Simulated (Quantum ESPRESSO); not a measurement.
# Carriers in ZrO2 (Cubic zirconia), part 3 of 5

Aim: where do the bands of ZrO2 (Cubic zirconia) have their extrema, how heavy are electrons and holes, and what Seebeck coefficient follows?

Quantum ESPRESSO 7.5; DFT PBE, scalar-relativistic, plane waves, PseudoDojo norm-conserving pseudopotentials.

So far, gap on the ground-state mesh (eV): step 2 (a first look on a coarse mesh) 3.40; step 3 (ground state) 3.40.

The database entry behind the starting cell differs from later determinations by our own check (about 0.5 % short), so it need not match the best structure at ambient conditions.

## (4) Bands over the whole zone

A mesh of 20×20×20 points at fixed density shows where the extrema lie and feeds the interpolation.

File nscf.in:

```
&CONTROL
  verbosity = 'high'
  calculation = 'nscf'
  prefix      = 'x'
  outdir      = './tmp'
  pseudo_dir  = './pseudo'
/
&SYSTEM
  nbnd = 21
  ibrav       = 0
  nat         = 3
  ntyp        = 2
  ecutwfc     = 84.0
  occupations = 'fixed'
/
&ELECTRONS
  diago_full_acc = .true.
  diago_thr_init = 1.0d-9
  conv_thr         = 1.0d-12
  mixing_beta      = 0.7
  electron_maxstep = 100
/
ATOMIC_SPECIES
 Zr     91.2240  Zr.upf
 O      15.9990  O.upf
CELL_PARAMETERS angstrom
     0.000000000    2.535000000    2.535000000
     2.535000000    0.000000000    2.535000000
     2.535000000    2.535000000    0.000000000
ATOMIC_POSITIONS crystal
 Zr     0.000000000   0.000000000   0.000000000
 O      0.250000000   0.250000000   0.250000000
 O      0.750000000   0.750000000   0.750000000
K_POINTS automatic
 20 20 20 0 0 0
```

Command:

```sh
OMP_NUM_THREADS=1 mpirun -n 8 pw.x -nk 8 -in nscf.in > nscf.out
```

Log:

```text
[banner, memory and clock lines left out]
Program PWSCF v.7.5

     Atomic positions and unit cell read from directory:
     ./tmp/x.save/

     Message from routine setup:
     using ibrav=0 with symmetry is DISCOURAGED, use correct ibrav instead

     G-vector sticks info

     bravais-lattice index     =            0
     lattice parameter (alat)  =       6.7747  a.u.
     unit-cell volume          =     219.8672 (a.u.)^3
     number of atoms/cell      =            3
     number of atomic types    =            2
     number of electrons       =        24.00
     number of Kohn-Sham states=           21
     kinetic-energy cutoff     =      84.0000  Ry
     charge density cutoff     =     336.0000  Ry
     Exchange-correlation= PBE
                           (   1   4   3   4   0   0   0)

     celldm(1)=   6.774727  celldm(2)=   0.000000  celldm(3)=   0.000000
     celldm(4)=   0.000000  celldm(5)=   0.000000  celldm(6)=   0.000000

     crystal axes: (cart. coord. in units of alat)
               a(1) = (   0.000000   0.707107   0.707107 )
               a(2) = (   0.707107   0.000000   0.707107 )
               a(3) = (   0.707107   0.707107   0.000000 )

     reciprocal axes: (cart. coord. in units 2 pi/alat)
               b(1) = ( -0.707107  0.707107  0.707107 )
               b(2) = (  0.707107 -0.707107  0.707107 )
               b(3) = (  0.707107  0.707107 -0.707107 )

     PseudoPot. # 1 for Zr read from file:
     ./pseudo/Zr.upf
     Pseudo is Norm-conserving + core correction, Zval = 12.0
     Using radial grid of 1622 points,  6 beta functions with:
                l(1) =   0
                l(2) =   0
                l(3) =   1
                l(4) =   1
                l(5) =   2
                l(6) =   2

     PseudoPot. # 2 for O  read from file:
     ./pseudo/O.upf
     Pseudo is Norm-conserving + core correction, Zval =  6.0
     Using radial grid of  936 points,  5 beta functions with:
                l(1) =   0
                l(2) =   0
                l(3) =   1
                l(4) =   1
                l(5) =   2

     atomic species   valence    mass     pseudopotential
     Zr               12.00    91.22400     Zr( 1.00)
     O                 6.00    15.99900     O ( 1.00)

     48 Sym. Ops., with inversion, found

   Cartesian axes

     site n.     atom                  positions (alat units)
         1        Zr     tau(   1) = (   0.0000000   0.0000000   0.0000000  )
         2        O      tau(   2) = (   0.3535534   0.3535534   0.3535534  )
         3        O      tau(   3) = (   1.0606602   1.0606602   1.0606602  )

   Crystallographic axes

     site n.     atom                  positions (cryst. coord.)
         1        Zr     tau(   1) = (  0.0000000  0.0000000  0.0000000  )
         2        O      tau(   2) = (  0.2500000  0.2500000  0.2500000  )
         3        O      tau(   3) = (  0.7500000  0.7500000  0.7500000  )

     number of k points=   256
                       cart. coord. in units 2pi/alat
        k(    1) = (   0.0000000   0.0000000   0.0000000), wk =   0.0002500
        k(    2) = (   0.0353553   0.0353553  -0.0353553), wk =   0.0020000
        k(    3) = (   0.0707107   0.0707107  -0.0707107), wk =   0.0020000
        k(    4) = (   0.1060660   0.1060660  -0.1060660), wk =   0.0020000
        k(    5) = (   0.1414214   0.1414214  -0.1414214), wk =   0.0020000
        k(    6) = (   0.1767767   0.1767767  -0.1767767), wk =   0.0020000
        [...]

                       cryst. coord.
        k(    1) = (   0.0000000   0.0000000   0.0000000), wk =   0.0002500
        k(    2) = (  -0.0000000  -0.0000000   0.0500000), wk =   0.0020000
        k(    3) = (  -0.0000000  -0.0000000   0.1000000), wk =   0.0020000
        k(    4) = (   0.0000000   0.0000000   0.1500000), wk =   0.0020000
        k(    5) = (  -0.0000000  -0.0000000   0.2000000), wk =   0.0020000
        k(    6) = (   0.0000000   0.0000000   0.2500000), wk =   0.0020000
        [...]

     Dense  grid:    22995 G-vectors     FFT dimensions: (  40,  40,  40)

     Dynamical RAM for                 wfc:       0.92 MB

     Dynamical RAM for     wfc (w. buffer):       0.92 MB

     Dynamical RAM for           str. fact:       0.70 MB

     Dynamical RAM for           local pot:       0.00 MB

     Dynamical RAM for          nlocal pot:       1.92 MB

     Dynamical RAM for                qrad:       2.94 MB

     Dynamical RAM for          rho,v,vnew:       2.52 MB

     Dynamical RAM for           G-vectors:       1.49 MB

     Dynamical RAM for          h,s,v(r/c):       0.08 MB

     Dynamical RAM for          <psi|beta>:       0.01 MB

     Dynamical RAM for                 psi:       1.83 MB

     Dynamical RAM for                hpsi:       1.83 MB

     Dynamical RAM for      wfcinit/wfcrot:       1.84 MB

     The potential is recalculated from file :
     ./tmp/x.save/charge-density

     Starting wfcs are   18 randomized atomic wfcs +    3 random wfcs

     Band Structure Calculation
     Davidson diagonalization with overlap

     Computing kpt #:     1  of    32 on this pool

     Computing kpt #:     2  of    32 on this pool

     Computing kpt #:     3  of    32 on this pool

     Computing kpt #:     4  of    32 on this pool

     Computing kpt #:     5  of    32 on this pool

     Computing kpt #:     6  of    32 on this pool

     Computing kpt #:     7  of    32 on this pool

     Computing kpt #:     8  of    32 on this pool

     Computing kpt #:     9  of    32 on this pool

     Computing kpt #:    10  of    32 on this pool

     Computing kpt #:    11  of    32 on this pool

     Computing kpt #:    12  of    32 on this pool

     Computing kpt #:    13  of    32 on this pool

     Computing kpt #:    14  of    32 on this pool

     Computing kpt #:    15  of    32 on this pool

     Computing kpt #:    16  of    32 on this pool

[...]
Computing kpt #:    25  of    32 on this pool

     Computing kpt #:    26  of    32 on this pool

     Computing kpt #:    27  of    32 on this pool

     Computing kpt #:    28  of    32 on this pool

     Computing kpt #:    29  of    32 on this pool

     Computing kpt #:    30  of    32 on this pool

     Computing kpt #:    31  of    32 on this pool

     Computing kpt #:    32  of    32 on this pool

     ethr =  1.00E-09,  avg # of iterations = 24.7

     End of band structure calculation

          k = 0.0000 0.0000 0.0000 (  2837 PWs)   bands (ev):

   -35.6190 -13.4421 -13.4421 -13.4421  -5.7745  -3.1605   7.1272   7.1272
     7.1272  11.8794  11.8794  11.8794  15.8136  15.8136  19.1154  21.9111
    21.9111  21.9111  26.9473  26.9473  26.9473

          k = 0.0354 0.0354-0.0354 (  2816 PWs)   bands (ev):

   -35.6178 -13.4621 -13.4440 -13.4440  -5.7364  -3.1889   7.1525   7.1525
     7.1992  11.8146  11.8280  11.8280  15.8676  15.8676  19.2074  21.8056
    21.8707  21.8707  26.8902  27.0281  27.0281

          k = 0.0707 0.0707-0.0707 (  2821 PWs)   bands (ev):

   -35.6143 -13.5191 -13.4492 -13.4492  -5.6273  -3.2681   7.2263   7.2263
     7.4072  11.6352  11.6892  11.6892  16.0112  16.0112  19.4433  21.5397
    21.7581  21.7581  26.7274  27.2663  27.2663

          k = 0.1061 0.1061-0.1061 (  2824 PWs)   bands (ev):

   -35.6088 -13.6054 -13.4574 -13.4574  -5.4625  -3.3814   7.3422   7.3422
     7.7279  11.3771  11.4983  11.4983  16.2001  16.2001  19.6765  21.2833
    21.5961  21.5961  26.4819  27.6507  27.6507

     [... levels at further points cut ...]
          k =-0.7071 0.3536 0.0000 (  2872 PWs)   bands (ev):

   -35.5529 -13.9320 -13.9320 -13.6288  -3.9822  -3.9822   7.6379   7.7261
    10.0218  10.0218  11.0203  12.2106  16.9131  17.0652  18.8193  18.8193
    19.9373  24.8557  28.5488  28.5488  28.7036

     highest occupied, lowest unoccupied level (ev):    12.4144   15.8136

     XML data file, pseudopotentials, collected wavefunctions
```

Elapsed: 8.5 s, on 8 MPI ranks of Intel Xeon 6975P-C (Granite Rapids), shared host; peak memory 0.08 GiB; 66 s of CPU time.

This step gave:

```yaml
gap_on_the_band_mesh: 3.399 eV
```

## (5) Locating the extrema

An extremum need not lie on a mesh point. Small steps around each candidate give slope and curvature, and a Newton step moves towards the true extremum.

bands.in, as its differences from nscf.in of step 4:

```diff
@@ -2,3 +2,3 @@
   verbosity = 'high'
-  calculation = 'nscf'
+  calculation = 'bands'
   prefix      = 'x'
@@ -33,3 +33,12 @@
  O      0.750000000   0.750000000   0.750000000
-K_POINTS automatic
- 20 20 20 0 0 0
+K_POINTS crystal
+ 38
+   0.000000000  0.250000000 -0.250000000 1
+   0.000000000  0.271650635 -0.228349365 1
+   0.021650635  0.250000000 -0.228349365 1
+   0.021650635  0.271650635 -0.250000000 1
+   0.015309311  0.265309311 -0.219381378 1
+  -0.015309311  0.265309311 -0.250000000 1
+   0.015309311  0.280618622 -0.234690689 1
+  -0.015309311  0.250000000 -0.234690689 1
+      [... 30 more points cut here ...]
```

Command:

```sh
OMP_NUM_THREADS=1 mpirun -n 8 pw.x -nk 8 -in bands.in > bands.out
```

Log:

```text
[banner, memory and clock lines left out]
Program PWSCF v.7.5

     Atomic positions and unit cell read from directory:
     ./tmp/x.save/

     Message from routine setup:
     using ibrav=0 with symmetry is DISCOURAGED, use correct ibrav instead

     G-vector sticks info

     bravais-lattice index     =            0
     lattice parameter (alat)  =       6.7747  a.u.
     unit-cell volume          =     219.8672 (a.u.)^3
     number of atoms/cell      =            3
     number of atomic types    =            2
     number of electrons       =        24.00
     number of Kohn-Sham states=           21
     kinetic-energy cutoff     =      84.0000  Ry
     charge density cutoff     =     336.0000  Ry
     Exchange-correlation= PBE
                           (   1   4   3   4   0   0   0)

     celldm(1)=   6.774727  celldm(2)=   0.000000  celldm(3)=   0.000000
     celldm(4)=   0.000000  celldm(5)=   0.000000  celldm(6)=   0.000000

     crystal axes: (cart. coord. in units of alat)
               a(1) = (   0.000000   0.707107   0.707107 )
               a(2) = (   0.707107   0.000000   0.707107 )
               a(3) = (   0.707107   0.707107   0.000000 )

     reciprocal axes: (cart. coord. in units 2 pi/alat)
               b(1) = ( -0.707107  0.707107  0.707107 )
               b(2) = (  0.707107 -0.707107  0.707107 )
               b(3) = (  0.707107  0.707107 -0.707107 )

     PseudoPot. # 1 for Zr read from file:
     ./pseudo/Zr.upf
     Pseudo is Norm-conserving + core correction, Zval = 12.0
     Using radial grid of 1622 points,  6 beta functions with:
                l(1) =   0
                l(2) =   0
                l(3) =   1
                l(4) =   1
                l(5) =   2
                l(6) =   2

     PseudoPot. # 2 for O  read from file:
     ./pseudo/O.upf
     Pseudo is Norm-conserving + core correction, Zval =  6.0
     Using radial grid of  936 points,  5 beta functions with:
                l(1) =   0
                l(2) =   0
                l(3) =   1
                l(4) =   1
                l(5) =   2

     atomic species   valence    mass     pseudopotential
     Zr               12.00    91.22400     Zr( 1.00)
     O                 6.00    15.99900     O ( 1.00)

     48 Sym. Ops., with inversion, found

   Cartesian axes

     site n.     atom                  positions (alat units)
         1        Zr     tau(   1) = (   0.0000000   0.0000000   0.0000000  )
         2        O      tau(   2) = (   0.3535534   0.3535534   0.3535534  )
         3        O      tau(   3) = (   1.0606602   1.0606602   1.0606602  )

   Crystallographic axes

     site n.     atom                  positions (cryst. coord.)
         1        Zr     tau(   1) = (  0.0000000  0.0000000  0.0000000  )
         2        O      tau(   2) = (  0.2500000  0.2500000  0.2500000  )
         3        O      tau(   3) = (  0.7500000  0.7500000  0.7500000  )

     number of k points=    38
                       cart. coord. in units 2pi/alat
        k(    1) = (   0.0000000  -0.3535534   0.3535534), wk =   0.0526316
        k(    2) = (   0.0306186  -0.3535534   0.3535534), wk =   0.0526316
        k(    3) = (   0.0000000  -0.3229348   0.3535534), wk =   0.0526316
        k(    4) = (  -0.0000000  -0.3535534   0.3841720), wk =   0.0526316
        k(    5) = (   0.0216506  -0.3319028   0.3535534), wk =   0.0526316
        k(    6) = (   0.0216506  -0.3752040   0.3535534), wk =   0.0526316
        [...]

                       cryst. coord.
        k(    1) = (  -0.0000000   0.2500000  -0.2500000), wk =   0.0526316
        k(    2) = (  -0.0000000   0.2716506  -0.2283494), wk =   0.0526316
        k(    3) = (   0.0216506   0.2500000  -0.2283494), wk =   0.0526316
        k(    4) = (   0.0216506   0.2716506  -0.2500000), wk =   0.0526316
        k(    5) = (   0.0153093   0.2653093  -0.2193814), wk =   0.0526316
        k(    6) = (  -0.0153093   0.2653093  -0.2500000), wk =   0.0526316
        [...]

     Dense  grid:    22995 G-vectors     FFT dimensions: (  40,  40,  40)

     Dynamical RAM for                 wfc:       0.92 MB

     Dynamical RAM for     wfc (w. buffer):       0.92 MB

     Dynamical RAM for           str. fact:       0.70 MB

     Dynamical RAM for           local pot:       0.00 MB

     Dynamical RAM for          nlocal pot:       1.92 MB

     Dynamical RAM for                qrad:       2.94 MB

     Dynamical RAM for          rho,v,vnew:       2.52 MB

     Dynamical RAM for           G-vectors:       1.49 MB

     Dynamical RAM for          h,s,v(r/c):       0.08 MB

     Dynamical RAM for          <psi|beta>:       0.01 MB

     Dynamical RAM for                 psi:       1.83 MB

     Dynamical RAM for                hpsi:       1.83 MB

     Dynamical RAM for      wfcinit/wfcrot:       1.84 MB

     The potential is recalculated from file :
     ./tmp/x.save/charge-density

     Starting wfcs are   18 randomized atomic wfcs +    3 random wfcs

     Band Structure Calculation
     Davidson diagonalization with overlap

     Computing kpt #:     1  of     5 on this pool

     Computing kpt #:     2  of     5 on this pool

     Computing kpt #:     3  of     5 on this pool

     Computing kpt #:     4  of     5 on this pool

     Computing kpt #:     5  of     5 on this pool

     ethr =  1.00E-09,  avg # of iterations = 29.3

     End of band structure calculation

          k = 0.0000-0.3536 0.3536 (  2854 PWs)   bands (ev):

   -35.5695 -13.9594 -13.7378 -13.5158  -4.3800  -3.9132   7.6575   8.7470
     9.2601   9.7883  10.4176  11.8097  16.2710  17.1677  19.2458  19.4934
    20.7745  23.1562  26.9663  28.2916  32.1252

          k = 0.0306-0.3536 0.3536 (  2863 PWs)   bands (ev):

   -35.5695 -13.9664 -13.7304 -13.5158  -4.3941  -3.8994   7.6647   8.7275
     9.2679   9.8141  10.4094  11.7948  16.2756  17.1549  19.1700  19.5803
    20.7790  23.1285  26.9162  28.3950  32.1185

          k = 0.0000-0.3229 0.3536 (  2863 PWs)   bands (ev):

   -35.5717 -13.9533 -13.7108 -13.5107  -4.4294  -3.9043   7.6629   8.6251
     9.3182   9.9129  10.2411  11.8360  16.2764  17.1424  19.2649  19.5768
    20.8382  23.0395  26.8554  28.2947  31.7551

          k =-0.0000-0.3536 0.3842 (  2862 PWs)   bands (ev):

   -35.5672 -13.9635 -13.7647 -13.5231  -4.3297  -3.9223   7.6543   8.8726
     9.1039   9.7637  10.6051  11.7744  16.2818  17.1813  19.2308  19.4137
    20.6953  23.2732  27.0973  28.2994  32.3073

     [... levels at further points cut ...]
          k = 0.0000-0.2338 0.2338 (  2848 PWs)   bands (ev):

   -35.5905 -13.8152 -13.5611 -13.4740  -4.9231  -3.7046   7.5565   7.8795
     8.9036  10.2341  10.4955  11.9483  16.2860  16.8565  19.5463  20.3330
    21.3303  22.0411  26.4156  28.0390  29.3689

     XML data file, pseudopotentials, collected wavefunctions
```

Wall time 2.6 s (8 MPI ranks); peak memory 0.08 GiB.

## (6) Locating the extrema

bands.in, as its differences from that of step 5:

```diff
@@ -34,11 +34,21 @@
 K_POINTS crystal
- 38
-   0.000000000  0.250000000 -0.250000000 1
-   0.000000000  0.271650635 -0.228349365 1
-   0.021650635  0.250000000 -0.228349365 1
-   0.021650635  0.271650635 -0.250000000 1
-   0.015309311  0.265309311 -0.219381378 1
-  -0.015309311  0.265309311 -0.250000000 1
-   0.015309311  0.280618622 -0.234690689 1
-  -0.015309311  0.250000000 -0.234690689 1
-      [... 30 more points cut here ...]
+ 19
+   0.000000000  0.244543585 -0.244543585 1
+   0.000000000  0.251760463 -0.237326706 1
+   0.007216878  0.244543585 -0.237326706 1
+   0.007216878  0.251760463 -0.244543585 1
+   0.005103104  0.249646688 -0.234337377 1
+  -0.005103104  0.249646688 -0.244543585 1
+   0.005103104  0.254749792 -0.239440481 1
+  -0.005103104  0.244543585 -0.239440481 1
+   0.010206207  0.249646688 -0.239440481 1
+   0.000000000  0.239440481 -0.239440481 1
+   0.000000000  0.237326706 -0.251760463 1
+  -0.007216878  0.244543585 -0.251760463 1
+  -0.007216878  0.237326706 -0.244543585 1
+  -0.005103104  0.239440481 -0.254749792 1
+   0.005103104  0.239440481 -0.244543585 1
+  -0.005103104  0.234337377 -0.249646688 1
+   0.005103104  0.244543585 -0.249646688 1
+  -0.010206207  0.239440481 -0.249646688 1
+   0.000000000  0.249646688 -0.249646688 1
```

Log:

```text
[banner, memory and clock lines left out]
Program PWSCF v.7.5

     Atomic positions and unit cell read from directory:
     ./tmp/x.save/

     Message from routine setup:
     using ibrav=0 with symmetry is DISCOURAGED, use correct ibrav instead

     G-vector sticks info

     bravais-lattice index     =            0
     lattice parameter (alat)  =       6.7747  a.u.
     unit-cell volume          =     219.8672 (a.u.)^3
     number of atoms/cell      =            3
     number of atomic types    =            2
     number of electrons       =        24.00
[...]
20.8112  23.0946  26.9000  28.3009  31.9582

          k = 0.0000-0.3356 0.3458 (  2862 PWs)   bands (ev):

[...]
20.8339  23.0581  26.8681  28.2875  31.8384

          k =-0.0000-0.3458 0.3560 (  2858 PWs)   bands (ev):

[...]
20.7858  23.1366  26.9462  28.2922  32.0657

     [... levels at further points cut ...]
          k =-0.0000-0.3531 0.3531 (  2854 PWs)   bands (ev):

   -35.5695 -13.9592 -13.7369 -13.5156  -4.3817  -3.9129   7.6576   8.7429
     9.2638   9.7905  10.4116  11.8107  16.2710  17.1671  19.2464  19.4961
    20.7768  23.1524  26.9623  28.2915  32.1149

     XML data file, pseudopotentials, collected wavefunctions
```

Wall time 2.1 s (8 MPI ranks); peak memory 0.08 GiB; 15 s of CPU time.

(Part 3 of 5 ends here.)

[Launcher and loader lines and one remark on files are left out of these logs.]

[Logs are printed without paths, hosts, clocks, repeated set-up lines and the standing remarks that a program may print on its own settings, such as how far it seeks lower states.]

[Hosts, paths, dates, database ids (printed as entryN), source tags and the programs' standing remarks are cut or masked in the printed files.]
